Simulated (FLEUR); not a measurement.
# TbTe: cost and accuracy of the basis cutoff, part 2 of 4

Two starts of TbTe are run at each rung of the basis cutoff. Which rung is enough?

FLEUR MaX-R8.1; LDA (VWN) with U = 5.5 eV, J = 0.7 eV on Tb f; all-electron FLAPW, Dirac cores, scalar-relativistic bands.

So far, largest spin moment in the muffin-tin sphere (μB): step 2 (rung 1 (Kmax 2.16 1/bohr), start ferro +) 5.38; step 3 (rung 1 (Kmax 2.16 1/bohr), start antiferro q=(0,1/2,1/2) +-) 5.38.

**4. Rung 2 (Kmax 2.7 1/bohr), start ferro +**

The k list default-1 (kpts.xml, not shown) is a Γ-centred 6×6×6 mesh.

Contents of inp.xml:

```
<?xml version="1.0" encoding="UTF-8" standalone="no"?>
<fleurInput fleurInputVersion="0.39">
   <comment>
      TbTe
   </comment>
   <calculationSetup>
      <cutoffs Kmax="2.7" Gmax="8.1" GmaxXC="8.1" numbands="0"/>
      <scfLoop itmax="130" minDistance="0.0001" maxIterBroyd="25" imix="Anderson" alpha="0.05" precondParam="0.0" spinf="2.0" sdNocoIR="T"/>
      <coreElectrons ctail="T" frcor="F" kcrel="0" coretail_lmax="0"/>
      <xcFunctional name="vwn" relativisticCorrections="F"/>
      <magnetism jspins="2"/>
      <soc l_soc="F" theta="0.0" phi="0.0" spav="F"/>
      <expertModes spex="0" secvar="F"/>
      <geometryOptimization l_f="F" forcealpha="1.0" forcemix="BFGS" epsdisp="0.00001" epsforce="0.00001"/>
      <ldaU l_linMix="F" mixParam="0.05" spinf="1.0"/>
   </calculationSetup>
   <cell>
      <bzIntegration valenceElectrons="35.0" mode="hist" fermiSmearingEnergy="0.00183747">
         <kPointListSelection listName="default-1"/>
         <xi:include xmlns:xi="http://www.w3.org/2001/XInclude" href="kpts.xml"> </xi:include>
      </bzIntegration>
      <xi:include xmlns:xi="http://www.w3.org/2001/XInclude" href="sym.xml"> </xi:include>
      <bulkLattice scale="1.0">
         <bravaisMatrix>
            <row-1>    0.0000000000000000     5.7731133106529997     5.7731133106529997</row-1>
            <row-2>    5.7731133106529997     0.0000000000000000     5.7731133106529997</row-2>
            <row-3>    5.7731133106529997     5.7731133106529997     0.0000000000000000</row-3>
         </bravaisMatrix>
      </bulkLattice>
   </cell>
   <atomSpecies>
      <species name="Terbium (T6.000" element="Tb" atomicNumber="65">
         <mtSphere radius="2.8" gridPoints="925" logIncrement="0.014"/>
         <atomicCutoffs lmax="10" lnonsphr="8"/>
         <electronConfig flipSpins="F">
            <coreConfig>(1s1/2) (2s1/2) (2p1/2) (2p3/2) (3s1/2) (3p1/2) (3p3/2) (4s1/2) (3d3/2) (3d5/2) (4p1/2) (4p3/2) (4d3/2) (4d5/2)</coreConfig>
            <valenceConfig>(5s1/2) (5p1/2) (5p3/2) (6s1/2) (4f5/2) (4f7/2)</valenceConfig>
            <stateOccupation state="(4f5/2)" spinUp="3.0" spinDown="0.8571428571429"/>
            <stateOccupation state="(4f7/2)" spinUp="4.0" spinDown="1.1428571428571"/>
         </electronConfig>
         <energyParameters s="6" p="6" d="5" f="4"/>
         <ldaU l="3" U="5.5" J="0.7" l_amf="F"/>
         <lo type="SCLO" l="0" n="5" eDeriv="0"/>
         <lo type="SCLO" l="1" n="5" eDeriv="0"/>
      </species>
      <species name="Tellurium (Te)" element="Te" atomicNumber="52">
         <mtSphere radius="2.8" gridPoints="925" logIncrement="0.014"/>
         <atomicCutoffs lmax="10" lnonsphr="8"/>
         <electronConfig flipSpins="F">
            <coreConfig>(1s1/2) (2s1/2) (2p1/2) (2p3/2) (3s1/2) (3p1/2) (3p3/2) (4s1/2) (3d3/2) (3d5/2) (4p1/2) (4p3/2)</coreConfig>
            <valenceConfig>(5s1/2) (4d3/2) (4d5/2) (5p1/2) (5p3/2)</valenceConfig>
            <stateOccupation state="(5p1/2)" spinUp="0.666667" spinDown="0.666667"/>
            <stateOccupation state="(5p3/2)" spinUp="1.333333" spinDown="1.333333"/>
         </electronConfig>
         <energyParameters s="5" p="5" d="5" f="4"/>
         <lo type="SCLO" l="2" n="4" eDeriv="0"/>
      </species>
   </atomSpecies>
   <atomGroups>
      <atomGroup species="Terbium (T6.000">
         <relPos label="                   1">.0000000000 .0000000000 .0000000000</relPos>
         <force calculate="T" relaxXYZ="TTT"/>
      </atomGroup>
      <atomGroup species="Tellurium (Te)">
         <relPos label="                   2">1.000/2.000 1.000/2.000 1.000/2.000</relPos>
         <force calculate="T" relaxXYZ="TTT"/>
      </atomGroup>
   </atomGroups>
   <output dos="F" band="F" slice="F">
      <bandDOS minEnergy="-.5*Htr" maxEnergy="0.5*Htr" sigma="0.015" storeEVData="T"/>
      <plotting iplot="0" polar="F">
         <plot TwoD="T" vec1="  1.0  0.0  0.0" vec2="  0.0  1.0  0.0" vec3="  0.0  0.0  1.0" zero="  0.0  0.0  0.0" file="plot"/>
      </plotting>
      <moessbauerParams electricFieldGradient="F" isomerShift="F" coreHyperfine="F" valenceHyperfine="F"/>
   </output>
</fleurInput>
```

Contents of crystal.txt:

```
TbTe
&input film=F cartesian=F /
0.00000000000  3.05500000000  3.05500000000
3.05500000000  0.00000000000  3.05500000000
3.05500000000  3.05500000000  0.00000000000
1.8897261246
1.0 1.0 1.0

2
65 0.00000000000  0.00000000000  0.00000000000 : 6.000
52 0.50000000000  0.50000000000  0.50000000000

&kpt div1=6 div2=6 div3=6 gamma=T /
```

On the command line:

```console
> OMP_NUM_THREADS=1 inpgen -f crystal.txt > inpgen.log  # inp.xml is then edited as shown
> OMP_NUM_THREADS=1 mpirun -n 4 fleur_MPI > fleur.log
```

Output:

```text
[banner, memory and clock lines left out]
Welcome to FLEUR        (www.flapw.de)
      MaX-Release 8.1          (www.max-centre.eu)

 ========== k-point set info ==========
 Selected k-point list: default-1
 k-point list type: mesh
 6 x 6 x 6
 Number of k points: 16

 [... set-up left out ...]
 Iteration:     1   Distance:      37.67712321 me/bohr^3
 Iteration:     2   Distance:      29.55321430 me/bohr^3
 Iteration:     3   Distance:      29.26441235 me/bohr^3
 Iteration:     4   Distance:      23.04370931 me/bohr^3
 Iteration:     5   Distance:      22.28922933 me/bohr^3
[...]
[... left out ...]
            <freeEnergy value="-18502.7773560870"/>
            <extrapolationTo0K value="-18502.7769349482"/>
         </totalEnergy>
         [... left out ...]
         <ldaUDensityMatrixConvergence>
            <distance spin="1" distance="0.000000"/>
            <distance spin="2" distance="0.000004"/>
         </ldaUDensityMatrixConvergence>
         <densityConvergence units="me/bohr^3">
            <chargeDensity spin="1" distance="0.0000060488"/>
            <chargeDensity spin="2" distance="0.0000585470"/>
            <overallChargeDensity distance="0.0000554226"/>
            <spinDensity distance="0.0000621048"/>
         </densityConvergence>
      </iteration>
```

It took 11 s on 4 MPI ranks of Intel Xeon Platinum 8488C (Sapphire Rapids), shared host; peak memory 0.23 GiB; 42 s of CPU time.

Read from the output:

| Property | Result |
| --- | --- |
| free energy | -503486.2213 eV |
| program's band gap on this mesh (in a metal only a level spacing) | 4.83e-4 eV |
| magnetization | 5.900 μB |
| final state | ferromagnetic |
| largest moment | 5.873 μB |

The largest moment moves by +0.50 μB from rung 1, at 1.0 times its CPU time.

**5. Rung 2 (Kmax 2.7 1/bohr), start antiferro q=(0,1/2,1/2) +-**

The k list default-1 (kpts.xml, not shown) is a Γ-centred 6×3×6 mesh.

Edit inp.xml of step 4 so:

```diff
@@ -17,3 +17,3 @@
    <cell>
-      <bzIntegration valenceElectrons="35.0" mode="hist" fermiSmearingEnergy="0.00183747">
+      <bzIntegration valenceElectrons="70.0" mode="hist" fermiSmearingEnergy="0.00183747">
          <kPointListSelection listName="default-1"/>
@@ -25,4 +25,4 @@
             <row-1>    0.0000000000000000     5.7731133106529997     5.7731133106529997</row-1>
-            <row-2>    5.7731133106529997     0.0000000000000000     5.7731133106529997</row-2>
-            <row-3>    5.7731133106529997     5.7731133106529997     0.0000000000000000</row-3>
+            <row-2>   11.5462266213059994     0.0000000000000000    11.5462266213059994</row-2>
+            <row-3>   11.5462266213059994     5.7731133106529997     5.7731133106529997</row-3>
          </bravaisMatrix>
@@ -39,2 +39,16 @@
             <stateOccupation state="(4f7/2)" spinUp="4.0" spinDown="1.1428571428571"/>
+         </electronConfig>
+         <energyParameters s="6" p="6" d="5" f="4"/>
+         <ldaU l="3" U="5.5" J="0.7" l_amf="F"/>
+         <lo type="SCLO" l="0" n="5" eDeriv="0"/>
+         <lo type="SCLO" l="1" n="5" eDeriv="0"/>
+      </species>
+      <species name="Terbium (T-6.000" element="Tb" atomicNumber="65">
+         <mtSphere radius="2.8" gridPoints="925" logIncrement="0.014"/>
+         <atomicCutoffs lmax="10" lnonsphr="8"/>
+         <electronConfig flipSpins="F">
+            <coreConfig>(1s1/2) (2s1/2) (2p1/2) (2p3/2) (3s1/2) (3p1/2) (3p3/2) (4s1/2) (3d3/2) (3d5/2) (4p1/2) (4p3/2) (4d3/2) (4d5/2)</coreConfig>
+            <valenceConfig>(5s1/2) (5p1/2) (5p3/2) (6s1/2) (4f5/2) (4f7/2)</valenceConfig>
+            <stateOccupation state="(4f5/2)" spinUp="0.8571428571429" spinDown="3.0"/>
+            <stateOccupation state="(4f7/2)" spinUp="1.1428571428571" spinDown="4.0"/>
          </electronConfig>
@@ -63,4 +77,12 @@
       </atomGroup>
+      <atomGroup species="Terbium (T-6.000">
+         <relPos label="                   2">.0000000000 1.000/2.000 .0000000000</relPos>
+         <force calculate="T" relaxXYZ="TTT"/>
+      </atomGroup>
       <atomGroup species="Tellurium (Te)">
-         <relPos label="                   2">1.000/2.000 1.000/2.000 1.000/2.000</relPos>
+         <relPos label="                   3">1.000/2.000 .0000000000 1.000/2.000</relPos>
+         <force calculate="T" relaxXYZ="TTT"/>
+      </atomGroup>
+      <atomGroup species="Tellurium (Te)">
+         <relPos label="                   4">1.000/2.000 1.000/2.000 1.000/2.000</relPos>
          <force calculate="T" relaxXYZ="TTT"/>
```

Contents of crystal.txt:

```
TbTe
&input film=F cartesian=F /
0.00000000000  3.05500000000  3.05500000000
6.11000000000  0.00000000000  6.11000000000
6.11000000000  3.05500000000  3.05500000000
1.8897261246
1.0 1.0 1.0

4
65 0.00000000000  0.00000000000  0.00000000000 : 6.000
65 0.00000000000  0.50000000000  0.00000000000 : -6.000
52 0.50000000000  0.00000000000  0.50000000000
52 0.50000000000  0.50000000000  0.50000000000

&kpt div1=6 div2=3 div3=6 gamma=T /
```

Output:

```text
[banner, memory and clock lines left out]
Welcome to FLEUR        (www.flapw.de)
      MaX-Release 8.1          (www.max-centre.eu)

 ========== k-point set info ==========
 Selected k-point list: default-1
 k-point list type: mesh
 0 x 0 x 0
 Number of k points: 36

 [... set-up left out ...]
 Iteration:     1   Distance:      37.62972318 me/bohr^3
 Iteration:     2   Distance:      29.56648006 me/bohr^3
 Iteration:     3   Distance:      29.27110968 me/bohr^3
 Iteration:     4   Distance:      22.83596619 me/bohr^3
 Iteration:     5   Distance:      22.17884780 me/bohr^3
[...]
[... left out ...]
            <freeEnergy value="-37005.5550294885"/>
            <extrapolationTo0K value="-37005.5542323000"/>
         </totalEnergy>
         [... left out ...]
         <ldaUDensityMatrixConvergence>
            <distance spin="1" distance="0.000004"/>
            <distance spin="2" distance="0.000007"/>
         </ldaUDensityMatrixConvergence>
         <densityConvergence units="me/bohr^3">
            <chargeDensity spin="1" distance="0.0000245532"/>
            <chargeDensity spin="2" distance="0.0000500477"/>
            <overallChargeDensity distance="0.0000620663"/>
            <spinDensity distance="0.0000486111"/>
         </densityConvergence>
      </iteration>
```

Elapsed: 2.6 min, on 4 MPI ranks; peak memory 0.56 GiB.

This step gave:

```yaml
free_energy: -1006972.4512 eV
program_s_band_gap_on_this_mesh_in_a_metal_only_a_level_spacing: 4.17e-8 eV
magnetization: 0 μB
final_state: antiferromagnetic
largest_moment: 5.887 μB
```

This start lies -4.3 meV a seeded atom from the first, a change of +41.6 meV since rung 1; its largest moment is 5.89 μB.

**6. Rung 3 (Kmax 3.24 1/bohr), start ferro +**

The k list default-1 (kpts.xml, not shown) is a Γ-centred 6×6×6 mesh.

Edit inp.xml of step 5 so:

```diff
@@ -6,3 +6,3 @@
    <calculationSetup>
-      <cutoffs Kmax="2.7" Gmax="8.1" GmaxXC="8.1" numbands="0"/>
+      <cutoffs Kmax="3.24" Gmax="9.7" GmaxXC="9.7" numbands="0"/>
       <scfLoop itmax="130" minDistance="0.0001" maxIterBroyd="25" imix="Anderson" alpha="0.05" precondParam="0.0" spinf="2.0" sdNocoIR="T"/>
@@ -17,3 +17,3 @@
    <cell>
-      <bzIntegration valenceElectrons="70.0" mode="hist" fermiSmearingEnergy="0.00183747">
+      <bzIntegration valenceElectrons="35.0" mode="hist" fermiSmearingEnergy="0.00183747">
          <kPointListSelection listName="default-1"/>
@@ -25,4 +25,4 @@
             <row-1>    0.0000000000000000     5.7731133106529997     5.7731133106529997</row-1>
-            <row-2>   11.5462266213059994     0.0000000000000000    11.5462266213059994</row-2>
-            <row-3>   11.5462266213059994     5.7731133106529997     5.7731133106529997</row-3>
+            <row-2>    5.7731133106529997     0.0000000000000000     5.7731133106529997</row-2>
+            <row-3>    5.7731133106529997     5.7731133106529997     0.0000000000000000</row-3>
          </bravaisMatrix>
@@ -39,16 +39,2 @@
             <stateOccupation state="(4f7/2)" spinUp="4.0" spinDown="1.1428571428571"/>
-         </electronConfig>
-         <energyParameters s="6" p="6" d="5" f="4"/>
-         <ldaU l="3" U="5.5" J="0.7" l_amf="F"/>
-         <lo type="SCLO" l="0" n="5" eDeriv="0"/>
-         <lo type="SCLO" l="1" n="5" eDeriv="0"/>
-      </species>
-      <species name="Terbium (T-6.000" element="Tb" atomicNumber="65">
-         <mtSphere radius="2.8" gridPoints="925" logIncrement="0.014"/>
-         <atomicCutoffs lmax="10" lnonsphr="8"/>
-         <electronConfig flipSpins="F">
-            <coreConfig>(1s1/2) (2s1/2) (2p1/2) (2p3/2) (3s1/2) (3p1/2) (3p3/2) (4s1/2) (3d3/2) (3d5/2) (4p1/2) (4p3/2) (4d3/2) (4d5/2)</coreConfig>
-            <valenceConfig>(5s1/2) (5p1/2) (5p3/2) (6s1/2) (4f5/2) (4f7/2)</valenceConfig>
-            <stateOccupation state="(4f5/2)" spinUp="0.8571428571429" spinDown="3.0"/>
-            <stateOccupation state="(4f7/2)" spinUp="1.1428571428571" spinDown="4.0"/>
          </electronConfig>
@@ -77,12 +63,4 @@
       </atomGroup>
-      <atomGroup species="Terbium (T-6.000">
-         <relPos label="                   2">.0000000000 1.000/2.000 .0000000000</relPos>
-         <force calculate="T" relaxXYZ="TTT"/>
-      </atomGroup>
       <atomGroup species="Tellurium (Te)">
-         <relPos label="                   3">1.000/2.000 .0000000000 1.000/2.000</relPos>
-         <force calculate="T" relaxXYZ="TTT"/>
-      </atomGroup>
-      <atomGroup species="Tellurium (Te)">
-         <relPos label="                   4">1.000/2.000 1.000/2.000 1.000/2.000</relPos>
+         <relPos label="                   2">1.000/2.000 1.000/2.000 1.000/2.000</relPos>
          <force calculate="T" relaxXYZ="TTT"/>
```

Contents of crystal.txt:

```
TbTe
&input film=F cartesian=F /
0.00000000000  3.05500000000  3.05500000000
3.05500000000  0.00000000000  3.05500000000
3.05500000000  3.05500000000  0.00000000000
1.8897261246
1.0 1.0 1.0

2
65 0.00000000000  0.00000000000  0.00000000000 : 6.000
52 0.50000000000  0.50000000000  0.50000000000

&kpt div1=6 div2=6 div3=6 gamma=T /
```

Output:

```text
[banner, memory and clock lines left out]
Welcome to FLEUR        (www.flapw.de)
      MaX-Release 8.1          (www.max-centre.eu)

 ========== k-point set info ==========
 Selected k-point list: default-1
 k-point list type: mesh
 6 x 6 x 6
 Number of k points: 16

 [... set-up left out ...]
 Iteration:     1   Distance:      34.57825478 me/bohr^3
 Iteration:     2   Distance:      30.38706709 me/bohr^3
 Iteration:     3   Distance:      29.96037783 me/bohr^3
 Iteration:     4   Distance:      23.84241003 me/bohr^3
 Iteration:     5   Distance:      22.01105941 me/bohr^3
[...]
[... left out ...]
            <freeEnergy value="-18502.8055975753"/>
            <extrapolationTo0K value="-18502.8052939485"/>
         </totalEnergy>
         [... left out ...]
         <ldaUDensityMatrixConvergence>
            <distance spin="1" distance="0.000000"/>
            <distance spin="2" distance="0.000001"/>
         </ldaUDensityMatrixConvergence>
         <densityConvergence units="me/bohr^3">
            <chargeDensity spin="1" distance="0.0000089455"/>
            <chargeDensity spin="2" distance="0.0000100986"/>
            <overallChargeDensity distance="0.0000076304"/>
            <spinDensity distance="0.0000174867"/>
         </densityConvergence>
      </iteration>
```

Elapsed: 11 s, on 4 MPI ranks; peak memory 0.24 GiB.

Numbers from this step:

- free energy: -503486.9898 eV
- program's band gap on this mesh (in a metal only a level spacing): 0.03612 eV
- magnetization: 5.976 μB
- final state: ferromagnetic
- largest moment: 5.949 μB

The largest moment moves by +0.08 μB from rung 2, at 1.0 times its CPU time.

**7. Rung 3 (Kmax 3.24 1/bohr), start antiferro q=(0,1/2,1/2) +-**

The k list default-1 (kpts.xml, not shown) is a Γ-centred 6×3×6 mesh.

Edit inp.xml of step 6 so:

```diff
@@ -17,3 +17,3 @@
    <cell>
-      <bzIntegration valenceElectrons="35.0" mode="hist" fermiSmearingEnergy="0.00183747">
+      <bzIntegration valenceElectrons="70.0" mode="hist" fermiSmearingEnergy="0.00183747">
          <kPointListSelection listName="default-1"/>
@@ -25,4 +25,4 @@
             <row-1>    0.0000000000000000     5.7731133106529997     5.7731133106529997</row-1>
-            <row-2>    5.7731133106529997     0.0000000000000000     5.7731133106529997</row-2>
-            <row-3>    5.7731133106529997     5.7731133106529997     0.0000000000000000</row-3>
+            <row-2>   11.5462266213059994     0.0000000000000000    11.5462266213059994</row-2>
+            <row-3>   11.5462266213059994     5.7731133106529997     5.7731133106529997</row-3>
          </bravaisMatrix>
@@ -39,2 +39,16 @@
             <stateOccupation state="(4f7/2)" spinUp="4.0" spinDown="1.1428571428571"/>
+         </electronConfig>
+         <energyParameters s="6" p="6" d="5" f="4"/>
+         <ldaU l="3" U="5.5" J="0.7" l_amf="F"/>
+         <lo type="SCLO" l="0" n="5" eDeriv="0"/>
+         <lo type="SCLO" l="1" n="5" eDeriv="0"/>
+      </species>
+      <species name="Terbium (T-6.000" element="Tb" atomicNumber="65">
+         <mtSphere radius="2.8" gridPoints="925" logIncrement="0.014"/>
+         <atomicCutoffs lmax="10" lnonsphr="8"/>
+         <electronConfig flipSpins="F">
+            <coreConfig>(1s1/2) (2s1/2) (2p1/2) (2p3/2) (3s1/2) (3p1/2) (3p3/2) (4s1/2) (3d3/2) (3d5/2) (4p1/2) (4p3/2) (4d3/2) (4d5/2)</coreConfig>
+            <valenceConfig>(5s1/2) (5p1/2) (5p3/2) (6s1/2) (4f5/2) (4f7/2)</valenceConfig>
+            <stateOccupation state="(4f5/2)" spinUp="0.8571428571429" spinDown="3.0"/>
+            <stateOccupation state="(4f7/2)" spinUp="1.1428571428571" spinDown="4.0"/>
          </electronConfig>
@@ -63,4 +77,12 @@
       </atomGroup>
+      <atomGroup species="Terbium (T-6.000">
+         <relPos label="                   2">.0000000000 1.000/2.000 .0000000000</relPos>
+         <force calculate="T" relaxXYZ="TTT"/>
+      </atomGroup>
       <atomGroup species="Tellurium (Te)">
-         <relPos label="                   2">1.000/2.000 1.000/2.000 1.000/2.000</relPos>
+         <relPos label="                   3">1.000/2.000 .0000000000 1.000/2.000</relPos>
+         <force calculate="T" relaxXYZ="TTT"/>
+      </atomGroup>
+      <atomGroup species="Tellurium (Te)">
+         <relPos label="                   4">1.000/2.000 1.000/2.000 1.000/2.000</relPos>
          <force calculate="T" relaxXYZ="TTT"/>
```

Contents of crystal.txt:

```
TbTe
&input film=F cartesian=F /
0.00000000000  3.05500000000  3.05500000000
6.11000000000  0.00000000000  6.11000000000
6.11000000000  3.05500000000  3.05500000000
1.8897261246
1.0 1.0 1.0

4
65 0.00000000000  0.00000000000  0.00000000000 : 6.000
65 0.00000000000  0.50000000000  0.00000000000 : -6.000
52 0.50000000000  0.00000000000  0.50000000000
52 0.50000000000  0.50000000000  0.50000000000

&kpt div1=6 div2=3 div3=6 gamma=T /
```

Output:

```text
[banner, memory and clock lines left out]
Welcome to FLEUR        (www.flapw.de)
      MaX-Release 8.1          (www.max-centre.eu)

 ========== k-point set info ==========
 Selected k-point list: default-1
 k-point list type: mesh
 0 x 0 x 0
 Number of k points: 36

 [... set-up left out ...]
 Iteration:     1   Distance:      34.57067332 me/bohr^3
 Iteration:     2   Distance:      30.39963428 me/bohr^3
 Iteration:     3   Distance:      29.96576092 me/bohr^3
 Iteration:     4   Distance:      23.56870720 me/bohr^3
 Iteration:     5   Distance:      21.88560299 me/bohr^3
[...]
[... left out ...]
            <freeEnergy value="-37005.6117867883"/>
            <extrapolationTo0K value="-37005.6112727747"/>
         </totalEnergy>
         [... left out ...]
         <ldaUDensityMatrixConvergence>
            <distance spin="1" distance="0.000004"/>
            <distance spin="2" distance="0.000004"/>
         </ldaUDensityMatrixConvergence>
         <densityConvergence units="me/bohr^3">
            <chargeDensity spin="1" distance="0.0000295575"/>
            <chargeDensity spin="2" distance="0.0000299374"/>
            <overallChargeDensity distance="0.0000418525"/>
            <spinDensity distance="0.0000422866"/>
         </densityConvergence>
      </iteration>
```

The job ended after 2.5 min (4 MPI ranks; peak memory 0.57 GiB; 10 min of CPU time).

Read from the output:

```
free energy    : -1006973.9956 eV
magnetization  : 0 μB
final state    : antiferromagnetic
largest moment : 5.957 μB
```

This start lies -8.0 meV a seeded atom from the first, a change of -3.7 meV since rung 2; its largest moment is 5.96 μB.

(Continued in part 3 of 4.)

[Logs and program files are shortened in this print: banners, set-up blocks, solver, clock and traceback lines can be left out without a mark of their own.]

[Logs are printed without paths, hosts, clocks, repeated set-up lines and the standing remarks that a program may print on its own settings, such as how far it seeks lower states.]

[Hosts, paths, dates, database ids (printed as entryN), source tags and the programs' standing remarks are cut or masked in the printed files.]

[Where a cell is said to come from a database of computed structures, the database is the Materials Project.]
